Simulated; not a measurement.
# O_N in Si3N4 (P6_3/m), charge 0

Wanted: the geometry of O_N at charge 0 in Si3N4 (P6_3/m), and the states that it brings. We take a cell of 126 host atoms with 1 N taken out and 1 O put in.

Program: an electronic-structure code. Level of theory: plane-wave PAW DFT, PBEsol; relaxation and single points of a defect supercell. Results are calculated unless marked as measured.

### 1. The starting structure

The cell holds 126 atoms: 54 Si, 71 N and 1 O. Its edges and angles: a = 13.206 Å, b = 13.206 Å, c = 8.731 Å, α = 90.0°, β = 90.0°, γ = 120.0°. It derives from Si3N4 (space group P6_3/m). Nearest the centre at fractional (0.576, 0.453, 0.583): O83 at 0.00 Å, Si101 at 1.74 Å, Si59 at 1.74 Å, Si56 at 1.74 Å, N62 at 2.78 Å, N123 at 2.82 Å, N81 at 2.82 Å, N116 at 2.82 Å.

The host's dielectric constants go in as inputs: (4.29, 4.29, 4.37) for the electrons alone, (8.29, 8.29, 8.25) with the ions, from a response run on this crystal (DFPT, PBEsol) at that run's own cell.

The cell's shortest repeat is 8.7 Å.

Spin is on, and the cell's moment is fixed at 1 μB.

### 2. Geometry, PBEsol

Each atom starts 0.05 Å or so off its site in a random direction: a symmetric start keeps its symmetry, and would miss off-centre moves and Jahn–Teller distortions. Forces are taken at one point at (¼, ¼, ¼). The electron count is odd, so at least one spin is unpaired; this run locks the moment at 1 μB.

File q0_M1.relax/input.yaml:

```yaml
crystal:
  lattice:
    - [11.43668588, 6.60297367, 0.0]
    - [-11.43668588, 6.60297367, 0.0]
    - [0.0, 0.0, 2.91025578]
  atoms:
    - { symbol: Si, position: [0.01950046, 0.80655545, 0.75] }
    - { symbol: Si, position: [0.3528338, 0.47322211, 0.75] }
    - { symbol: Si, position: [0.68616713, 0.13988878, 0.75] }
    - { symbol: Si, position: [0.21294502, 0.01950046, 0.25] }
    - { symbol: Si, position: [0.54627835, 0.68616713, 0.25] }
    - { symbol: Si, position: [0.87961168, 0.3528338, 0.25] }
    - { symbol: Si, position: [0.13988878, 0.45372165, 0.25] }
    - { symbol: Si, position: [0.47322211, 0.12038832, 0.25] }
    - { symbol: Si, position: [0.80655545, 0.78705498, 0.25] }
    - { symbol: Si, position: [0.19344455, 0.21294502, 0.75] }
    - { symbol: Si, position: [0.52677789, 0.87961168, 0.75] }
    - { symbol: Si, position: [0.86011122, 0.54627835, 0.75] }
    - { symbol: Si, position: [0.12038832, 0.6471662, 0.75] }
    - { symbol: Si, position: [0.45372165, 0.31383287, 0.75] }
    - { symbol: Si, position: [0.78705498, 0.98049954, 0.75] }
    - { symbol: Si, position: [0.31383287, 0.86011122, 0.25] }
    - { symbol: Si, position: [0.6471662, 0.52677789, 0.25] }
    - { symbol: Si, position: [0.98049954, 0.19344455, 0.25] }
    - { symbol: "N", position: [0.0, 0.66666667, 0.75] }
    - { symbol: "N", position: [0.33333333, 0.33333333, 0.75] }
    - { symbol: "N", position: [0.66666667, 0.0, 0.75] }
    - { symbol: "N", position: [0.0, 0.33333333, 0.25] }
    - { symbol: "N", position: [0.33333333, 0.0, 0.25] }
    - { symbol: "N", position: [0.66666667, 0.66666667, 0.25] }
    - { symbol: "N", position: [0.21345843, 0.45653274, 0.75] }
    - { symbol: "N", position: [0.54679176, 0.12319941, 0.75] }
    - { symbol: "N", position: [0.8801251, 0.78986608, 0.75] }
    - { symbol: "N", position: [0.09025902, 0.8801251, 0.25] }
    - { symbol: "N", position: [0.42359235, 0.54679176, 0.25] }
    - { symbol: "N", position: [0.75692569, 0.21345843, 0.25] }
    - { symbol: "N", position: [0.12319941, 0.57640765, 0.25] }
    - { symbol: "N", position: [0.45653274, 0.24307431, 0.25] }
    - { symbol: "N", position: [0.78986608, 0.90974098, 0.25] }
    - { symbol: "N", position: [0.21013392, 0.09025902, 0.75] }
    - { symbol: "N", position: [0.54346726, 0.75692569, 0.75] }
    - { symbol: "N", position: [0.87680059, 0.42359235, 0.75] }
    - { symbol: "N", position: [0.1198749, 0.21013392, 0.25] }
    - { symbol: "N", position: [0.45320824, 0.87680059, 0.25] }
    - { symbol: "N", position: [0.78654157, 0.54346726, 0.25] }
    - { symbol: "N", position: [0.24307431, 0.78654157, 0.75] }
    - { symbol: "N", position: [0.57640765, 0.45320824, 0.75] }
    - { symbol: "N", position: [0.90974098, 0.1198749, 0.75] }
  supercell: [1, 1, 3]
  defects: [{ substitution: { at: 82, symbol: O } }]
basis:
  ecutwfc: 420
  xc_grid: 2
hamiltonian:
  xc: pbesol
  pseudopotentials: { kind: paw, paw: { folder: soft_1 }, xc_functional: pbe }
kpoints:
  mp_grid: { grid: [1, 1, 1], shift: [0.25, 0.25, 0.25] }
magnetization:
  spin_polarized: true
  initial_magnetization: 1
  spin_locking: { lock_magnetization: hard }
scf:
  occupations: { method: fixed }
  max_iter: 80
output:
  forces: true
  charged_corrections: { epsilon: [4.29, 4.29, 4.37], static_epsilon: [8.29, 8.29, 8.25] }
relax:
  f_tol: 0.02
  max_steps: 80
  random_displacement: { amplitude: 0.05, seed: 8901 }
checkpoint:
  write: "../q0_M1.relax.run"
  compress: false
  write_wavefunctions: true
  write_every: 100000
```

Started as:

```bash
$ dft run input.yaml --threads 8 --pin off --max-ram 22609MiB --backend cpu --events-out ev --progress --plain --runs-dir out
```

Numbers of over 12 decimals in the logs are rounded to 6 here.

Log:

```text
[... repeated set-up lines and file paths are left out, and long positions are rounded to six places ...]
Engine: dft, aarch64-unknown-linux-gnu
Pseudopotentials: kind: paw
Pseudopotential: Si, paw, valence charge 4, recommended cutoff 420 eV (normal), soft_1/Si.paw
Pseudopotential: N, paw, valence charge 5, recommended cutoff 420 eV (normal), soft_1/N.paw
Pseudopotential: O, paw, valence charge 6, recommended cutoff 420 eV (normal), soft_1/O.paw
Functional definition: PBEsol
  exchange = pbesol_x
  correlation = pbesol_c
Crystal: 126 atoms, lattice volume = 1318.628 Å³
Basis set: ecut = 420 eV, 25805 PW (Γ), exchange–correlation on 180×180×120 points (8 copies of the dense FFT grid, shifted against one another)
Bands: 415, of which v1, the nominal top of the filled ones, is band 289 counted from 1 (288 counted from 0)
Symmetry: 1 space group operations
k-points: 1
Non-local potential: Si, projectors of the file, l = 0: 2, l = 1: 2, l = 2: 1
Non-local potential: N, projectors of the file, l = 0: 2, l = 1: 2, l = 2: 1
Non-local potential: O, projectors of the file, l = 0: 2, l = 1: 2, l = 2: 1
PAW form: soft (Blöchl's): semilocal exchange-correlation on the pseudo side does not see the compensation charge
PAW frozen core: Si, regenerated for the run's functional, and the local potential with it (the file was generated under x = pbe(κ = 0.804, μ = 0.219515), c = pbe(β = 0.066725))
PAW frozen core: N, regenerated for the run's functional, and the local potential with it (the file was generated under x = pbe(κ = 0.804, μ = 0.219515), c = pbe(β = 0.066725))
PAW frozen core: O, regenerated for the run's functional, and the local potential with it (the file was generated under x = pbe(κ = 0.804, μ = 0.219515), c = pbe(β = 0.066725))
PAW one-centre angular grid: Si, 110 points (default); XC on 64 Gauss nodes
PAW one-centre angular grid: N, 110 points (default); XC on 64 Gauss nodes
PAW one-centre angular grid: O, 110 points (default); XC on 64 Gauss nodes
Initial density: superposition of atomic densities (chi_scale 0.1, normalization cell, long waves kept (reshape's long-wave potential 0.21 eV rms))
Starting moments: Σ|m| = 1 μB on 126 of 126 sites
Initial wavefunctions: pseudopotential atomic-orbital guess
Functional: x = pbesol(κ = 0.804, μ = 0.123457), c = pbesol(β = 0.046)
SCF iter   1: F=—  HF=-61236.326479 eV  |F-HF|=—  |Δ(HF+E_count)|=         —  Δρ=7.44e-2 (↑7.40e-2 ↓7.44e-2)  dr2=3.14e2  dr2_m=4.91e-3  M=1.000 μB ∫|m|=1.001 μB  β_m=0.30  ethr=3.10e-3  ⟨swp⟩=7.0  Hψ=3306  notcnv=0  defer=242
preconditioner: auto → Resta (q_TF=auto, 2.377 Å⁻¹)  ε∞=3.6  [insulator: Δε(μ)=0.019 eV  Ē_g=15.382 eV  n_scr=282 (ndim 8)  ℏωp=24.6 eV  f_vac=0.009  ε∞_Penn≈3.6]
spin=Collinear: Resta preconditioning applied to the charge; magnetization (m = ρ↑ − ρ↓) channel mixes plain (no charge-response kernel on spin).
SCF iter   2: F=—  HF=-61161.039624 eV  |F-HF|=—  |Δ(HF+E_count)|=    7.53e1  Δρ=3.79e-2 (↑3.74e-2 ↓3.79e-2)  dr2=7.84e1  dr2_m=1.80e-2  M=1.000 μB ∫|m|=1.004 μB  β_m=0.44  ethr=3.10e-3  ⟨swp⟩=3.0  Hψ=1439  notcnv=0  defer=247
SCF iter   3: F=—  HF=-61138.959923 eV  |F-HF|=—  |Δ(HF+E_count)|=    2.21e1  Δρ=1.41e-2 (↑1.41e-2 ↓1.40e-2)  dr2=5.53e0  dr2_m=1.20e-2  M=1.000 μB ∫|m|=1.398 μB  β_m=0.68  ethr=3.10e-3  ⟨swp⟩=4.0  Hψ=1309  notcnv=0  defer=245
SCF iter   4: F=—  HF=-61138.080186 eV  |F-HF|=—  |Δ(HF+E_count)|=   8.80e-1  Δρ=3.04e-3 (↑3.04e-3 ↓2.84e-3)  dr2=3.92e-1  dr2_m=3.12e-3  M=1.000 μB ∫|m|=1.187 μB  β_m=0.62  ethr=9.59e-4  ⟨swp⟩=3.0  Hψ=1293  notcnv=0  defer=248
SCF iter   5: F=—  HF=-61138.042322 eV  |F-HF|=—  |Δ(HF+E_count)|=   3.79e-2  Δρ=9.29e-4 (↑8.05e-4 ↓9.29e-4)  dr2=4.08e-2  dr2_m=9.22e-4  M=1.000 μB ∫|m|=1.137 μB  β_m=0.79  ethr=6.80e-5  ⟨swp⟩=4.0  Hψ=1609  notcnv=0  defer=249
SCF iter   6: F=—  HF=-61138.065334 eV  |F-HF|=—  |Δ(HF+E_count)|=   2.30e-2  Δρ=3.58e-4 (↑3.58e-4 ↓3.41e-4)  dr2=7.66e-3  dr2_m=7.09e-5  M=1.000 μB ∫|m|=1.075 μB  β_m=0.88  ethr=7.08e-6  ⟨swp⟩=4.0  Hψ=1177  notcnv=0  defer=249
SCF iter   7: F=—  HF=-61138.071491 eV  |F-HF|=—  |Δ(HF+E_count)|=   6.16e-3  Δρ=1.42e-4 (↑1.42e-4 ↓1.40e-4)  dr2=1.08e-3  dr2_m=7.47e-6  M=1.000 μB ∫|m|=1.058 μB  β_m=0.88  ethr=1.33e-6  ⟨swp⟩=3.0  Hψ=1413  notcnv=0  defer=249
SCF iter   8: F=—  HF=-61138.072327 eV  |F-HF|=—  |Δ(HF+E_count)|=   8.36e-4  Δρ=7.92e-5 (↑7.92e-5 ↓7.58e-5)  dr2=3.49e-4  dr2_m=2.31e-6  M=1.000 μB ∫|m|=1.057 μB  β_m=0.83  ethr=1.87e-7  ⟨swp⟩=2.5  Hψ=1167  notcnv=0  defer=249
SCF iter   9: F=—  HF=-61138.072483 eV  |F-HF|=—  |Δ(HF+E_count)|=   1.56e-4  Δρ=1.85e-5 (↑1.85e-5 ↓1.68e-5)  dr2=2.16e-5  dr2_m=4.79e-7  M=1.000 μB ∫|m|=1.056 μB  β_m=0.90  ethr=6.05e-8  ⟨swp⟩=2.0  Hψ=1165  notcnv=0  defer=249
SCF iter  10: F=-61138.072523 eV  HF=-61138.072523 eV  |F-HF|=2.22e-7  |Δ(HF+E_count)|=   4.00e-5  Δρ=6.86e-6 (↑6.53e-6 ↓6.86e-6)  dr2=2.48e-6  dr2_m=4.44e-8  M=1.000 μB ∫|m|=1.057 μB  ethr=1.73e-9  ⟨swp⟩=4.5  Hψ=2293  notcnv=0
SCF 1 converged in 10 iterations: F = -61138.072523 eV  dr2 = 2.48e-6
  greatest PAW one-centre occupation: 0.904 electrons in one spin orbital (limit 2), on the O atom at site 82 (counted from 0), in its partial waves of l = 0
relax step   1: F+E_penalty+E_count = -61138.07252328 eV  Δ(F+E_penalty+E_count) = +0.000e0 eV  max|allowed force component| = 3.606e0 eV/Å  Δτ_max = 0.0000 Å  (10 SCF iters, dr2 threshold 1.00e-5 eV, accepted)
[... the SCF cycles and remarks between the steps are left out from here to the last step ...]
relax step   2: F+E_penalty+E_count = -61141.16481441 eV  Δ(F+E_penalty+E_count) = -3.092e0 eV  max|allowed force component| = 2.383e0 eV/Å  Δτ_max = 0.0454 Å  (6 SCF iters, dr2 threshold 1.00e-4 eV, accepted)
relax step   3: F+E_penalty+E_count = -61142.94727050 eV  Δ(F+E_penalty+E_count) = -1.782e0 eV  max|allowed force component| = 9.722e-1 eV/Å  Δτ_max = 0.2000 Å  (6 SCF iters, dr2 threshold 1.00e-4 eV, accepted)
relax step   4: F+E_penalty+E_count = -61143.15961193 eV  Δ(F+E_penalty+E_count) = -2.123e-1 eV  max|allowed force component| = 7.542e-1 eV/Å  Δτ_max = 0.1914 Å  (6 SCF iters, dr2 threshold 1.00e-4 eV, accepted)
relax step   5: F+E_penalty+E_count = -61143.19023422 eV  Δ(F+E_penalty+E_count) = -3.062e-2 eV  max|allowed force component| = 9.276e-1 eV/Å  Δτ_max = 0.0563 Å  (5 SCF iters, dr2 threshold 9.47e-5 eV, accepted)
relax step   6: F+E_penalty+E_count = -61143.22083660 eV  Δ(F+E_penalty+E_count) = -3.060e-2 eV  max|allowed force component| = 3.064e-1 eV/Å  Δτ_max = 0.1719 Å  (5 SCF iters, dr2 threshold 1.00e-4 eV, accepted)
relax step   7: F+E_penalty+E_count = -61143.23802833 eV  Δ(F+E_penalty+E_count) = -1.719e-2 eV  max|allowed force component| = 1.256e-1 eV/Å  Δτ_max = 0.0867 Å  (6 SCF iters, dr2 threshold 1.02e-5 eV, accepted)
relax step   8: F+E_penalty+E_count = -61143.24308063 eV  Δ(F+E_penalty+E_count) = -5.052e-3 eV  max|allowed force component| = 1.802e-1 eV/Å  Δτ_max = 0.0441 Å  (7 SCF iters, dr2 threshold 1.72e-6 eV, accepted)
relax step   9: F+E_penalty+E_count = -61143.24611579 eV  Δ(F+E_penalty+E_count) = -3.035e-3 eV  max|allowed force component| = 7.777e-2 eV/Å  Δτ_max = 0.0322 Å  (5 SCF iters, dr2 threshold 5.46e-6 eV, accepted)
relax step  10: F+E_penalty+E_count = -61143.24730364 eV  Δ(F+E_penalty+E_count) = -1.188e-3 eV  max|allowed force component| = 2.012e-2 eV/Å  Δτ_max = 0.0077 Å  (5 SCF iters, dr2 threshold 1.13e-6 eV, accepted)
SCF iter   1: F=—  HF=-61143.247880 eV  |F-HF|=—  |Δ(HF+E_count)|=         —  Δρ=6.20e-5 (↑6.20e-5 ↓6.03e-5)  dr2=1.23e-4  dr2_m=6.22e-6  M=1.000 μB ∫|m|=1.045 μB  β_m=0.30  ethr=2.60e-7  ⟨swp⟩=5.0  Hψ=1589  notcnv=0  defer=249
SCF iter   2: F=—  HF=-61143.247869 eV  |F-HF|=—  |Δ(HF+E_count)|=   1.14e-5  Δρ=4.53e-5 (↑4.53e-5 ↓4.32e-5)  dr2=6.31e-5  dr2_m=3.31e-6  M=1.000 μB ∫|m|=1.045 μB  β_m=0.65  ethr=2.14e-8  ⟨swp⟩=2.0  Hψ=913  notcnv=0  defer=245
SCF iter   3: F=—  HF=-61143.247368 eV  |F-HF|=—  |Δ(HF+E_count)|=   5.01e-4  Δρ=7.21e-6 (↑6.76e-6 ↓7.21e-6)  dr2=1.46e-6  dr2_m=2.66e-8  M=1.000 μB ∫|m|=1.045 μB  β_m=0.61  ethr=1.09e-8  ⟨swp⟩=2.0  Hψ=1162  notcnv=0  defer=245
SCF iter   4: F=—  HF=-61143.247368 eV  |F-HF|=—  |Δ(HF+E_count)|=   1.94e-7  Δρ=2.77e-6 (↑2.69e-6 ↓2.77e-6)  dr2=2.10e-7  dr2_m=7.02e-9  M=1.000 μB ∫|m|=1.045 μB  β_m=0.79  ethr=2.54e-10  ⟨swp⟩=2.5  Hψ=1163  notcnv=0  defer=245
SCF iter   5: F=-61143.247368 eV  HF=-61143.247368 eV  |F-HF|=2.54e-8  |Δ(HF+E_count)|=   2.53e-8  Δρ=1.05e-6 (↑1.01e-6 ↓1.05e-6)  dr2=4.31e-8  dr2_m=2.69e-10  M=1.000 μB ∫|m|=1.045 μB  ethr=1.73e-11  ⟨swp⟩=4.5  Hψ=2367  notcnv=0
SCF 11 converged in 5 iterations: F = -61143.247368 eV  dr2 = 4.31e-8
relax step  11: F+E_penalty+E_count = -61143.24736810 eV  Δ(F+E_penalty+E_count) = -6.446e-5 eV  max|allowed force component| = 1.117e-2 eV/Å  Δτ_max = 0.0031 Å  (5 SCF iters, accepted)
NSCF: frozen V_eff on 1 k-points
the band table was solved once a step of the walk had ended and its energy, with any forces and stress, was formed, with the checks that follow a solve (4411 applications of the Hamiltonian). They found nothing against the state; [...]
SCF converged after 5 iterations
Magnetization: 1.0000 μB (289.0000 up, 288.0000 down)
Absolute magnetization: 1.0465 μB (∫|ρ↑−ρ↓|, with the PAW one-centre terms)
Spin contamination: 0.0020 ħ² per cell (⟨S²⟩ above its minimum at these occupations)
Per-site moments (μB) at R_I (Å): [(0.000226913, 0.713383), (2.792121284066768e-5, 0.714528), (1.2059187219277791e-5, 0.714845), [... 123 left out ...]
Free energy (F): -61143.247368 eV
Harris-Foulkes:  -61143.247368 eV  (|F-HF|=2.54e-8)
Internal energy: -61143.247368 eV  (E = F + TS)
E sigma→0 (E₀):  -61143.247368 eV
Fermi energy:    10.717729 (↑ 10.717729, ↓ 7.876262) eV
--- Per-component energies (eV) ---
  E_band       = 468.093637
  E_kinetic    = 11996.920723
  E_local      = -18485.582166  (includes V_loc(G=0)·N_el)
  E_nonlocal   = 3691.725473
  E_hartree    = 6518.369589
  E_xc         = -7387.376238
  E_vxc        = -8149.463391  (∫ρ·V_xc dr)
  E_paw        = -35829.780178  (= ΣΔE_a)
  E_vpaw       = -1622.308644  (= ΣTr[D̂ρ^β])
  E_aug_tail   = 0.064566  (compensation charges beyond the density's cutoff)
  E_ewald      = -21651.323719
  E_core_change = 3.734582  (= ΣΔE_core)
  E_smearing   = -0.000000  (= −TS)
  E_closure    = 0.000000  (closes the sum)
  Σ components = -61143.247368   (vs F -61143.247368, Δ=0.00e0)
--- Forces (eV/Å), atoms counted from 1 ---
  atom   1  Si    -0.00004247    -0.00028715    -0.00005591
  atom   2  Si    -0.00119672     0.00135756     0.00036470
  [... 53 atoms left out ...]
  atom  56  Si    -0.00152249     0.00156728     0.00368789
  [... 2 atoms left out ...]
  atom  59  Si     0.00235156    -0.00201245     0.01116830
  [... 2 atoms left out ...]
  atom  62  N     -0.00105946    -0.00225646     0.00143524
  [... 11 atoms left out ...]
  atom  74  N      0.00004380     0.00118449     0.00123876
  [... 6 atoms left out ...]
  atom  81  N     -0.00167249    -0.00023139    -0.00351010
  [... 1 atom left out ...]
  atom  83  O      0.00035288     0.00548073     0.00456285
  [... 17 atoms left out ...]
  atom 101  Si     0.00300548    -0.00750696    -0.00122534
  [... 6 atoms left out ...]
  atom 108  N     -0.00156849    -0.00066639     0.00002773
  [... 7 atoms left out ...]
  atom 116  N      0.00124449    -0.00145670    -0.00202018
  [... 6 atoms left out ...]
  atom 123  N      0.00015223    -0.00346189     0.00216598
  [... 3 atoms left out ...]
  max |Σ_I F_I| component: 1.09e-4 eV/Å
--- Band table (eV) ---
  k-point 0 ↑: bands = ["-12.1082", "-9.8277", "-9.6800", "-9.5894", [... 407 left out ...] "17.1478", "17.1589", "17.1745", "17.2149"]
  k-point 0 ↓: bands = ["-11.9373", "-9.8246", "-9.6786", "-9.5800", [... 407 left out ...] "17.1584", "17.1779", "17.1817", "17.2225"]
--- Relaxed structure (11 steps of the walk, 11 accepted, 0 SCFs on fresh bases) ---
  F+E_penalty+E_count = -61143.24736810 eV   max|allowed force component| = 1.117e-2 eV/Å
  atoms:
    - { symbol: Si, position: [0.020893, 0.807494, 0.247640] }
    - { symbol: Si, position: [0.353503, 0.473478, 0.250341] }
    [... 53 atoms left out ...]
    - { symbol: Si, position: [0.440426, 0.302766, 0.595752] }
    [... 2 atoms left out ...]
    - { symbol: Si, position: [0.656725, 0.536227, 0.410930] }
    [... 2 atoms left out ...]
    - { symbol: N, position: [0.327138, 0.330653, 0.583610] }
    [... 11 atoms left out ...]
    - { symbol: N, position: [0.459002, 0.246469, 0.424838] }
    [... 6 atoms left out ...]
    - { symbol: N, position: [0.793949, 0.548345, 0.410581] }
    [... 1 atom left out ...]
    - { symbol: O, position: [0.549031, 0.437207, 0.626622] }
    [... 17 atoms left out ...]
    - { symbol: Si, position: [0.644853, 0.524866, 0.754955] }
    [... 6 atoms left out ...]
    - { symbol: N, position: [0.664713, 0.664401, 0.745445] }
    [... 7 atoms left out ...]
    - { symbol: N, position: [0.448699, 0.234438, 0.759407] }
    [... 6 atoms left out ...]
    - { symbol: N, position: [0.783526, 0.540410, 0.746252] }
    [... 3 atoms left out ...]
```

Wall time 5.5 min (8 threads of Arm Neoverse V2, shared host); peak memory 5.6 GiB; 42 min of CPU time.

The steps of the relaxation:

| step | energy less that of the first step (eV) | largest force component (eV/Å) |
| --- | --- | --- |
| 1 | 0.0000 | 3.6056 |
| 2 | -3.0923 | 2.3825 |
| 3 | -4.8747 | 0.9722 |
| 4 | -5.0871 | 0.7542 |
| 5 | -5.1177 | 0.9276 |
| 6 | -5.1483 | 0.3064 |
| 7 | -5.1655 | 0.1256 |
| 8 | -5.1706 | 0.1802 |
| 9 | -5.1736 | 0.0778 |
| 10 | -5.1748 | 0.0201 |
| 11 | -5.1748 | 0.0112 |

The atoms that moved most (Å, from the sites as typed, ahead of the random displacement, the mean shift of all atoms taken out):

| atom | dx | dy | dz | length |
| --- | --- | --- | --- | --- |
| O83 | -0.127 | -0.286 | 0.379 | 0.491 |
| Si56 | -0.022 | -0.160 | 0.109 | 0.195 |
| N116 | 0.012 | -0.108 | 0.083 | 0.137 |
| Si59 | 0.004 | 0.126 | -0.049 | 0.136 |
| N66 | -0.041 | 0.069 | -0.087 | 0.118 |
| N81 | 0.032 | 0.082 | -0.052 | 0.102 |
| N74 | -0.007 | 0.040 | 0.072 | 0.083 |
| Si12 | 0.035 | 0.043 | -0.042 | 0.070 |

The largest force component ends at 0.0112 eV/Å, within the tolerance of 0.02 eV/Å. The energy fell by 5.17 eV, counted from the randomly displaced start.

Neighbours of O83 at the end:

| atom | distance (Å) |
| --- | --- |
| Si101 | 1.653 |
| Si56 | 1.654 |
| Si59 | 2.328 |
| N62 | 2.566 |
| N116 | 2.593 |
| N125 | 2.602 |
| N108 | 2.798 |
| N74 | 2.805 |

(Continued in part 2 of 2.)

[Logs are printed without paths, hosts, clocks, repeated set-up lines and the standing remarks that a program may print on its own settings, such as how far it seeks lower states.]

[Hosts, paths, dates, database ids (printed as entryN), source tags and the programs' standing remarks are cut or masked in the printed files.]

[A defect's name tells the site on which it was built; relaxed atoms can leave that site.]

[For some hosts the program warned that the k-mesh of the response run may be too coarse for force constants and the static dielectric constant; such warnings are not shown here.]
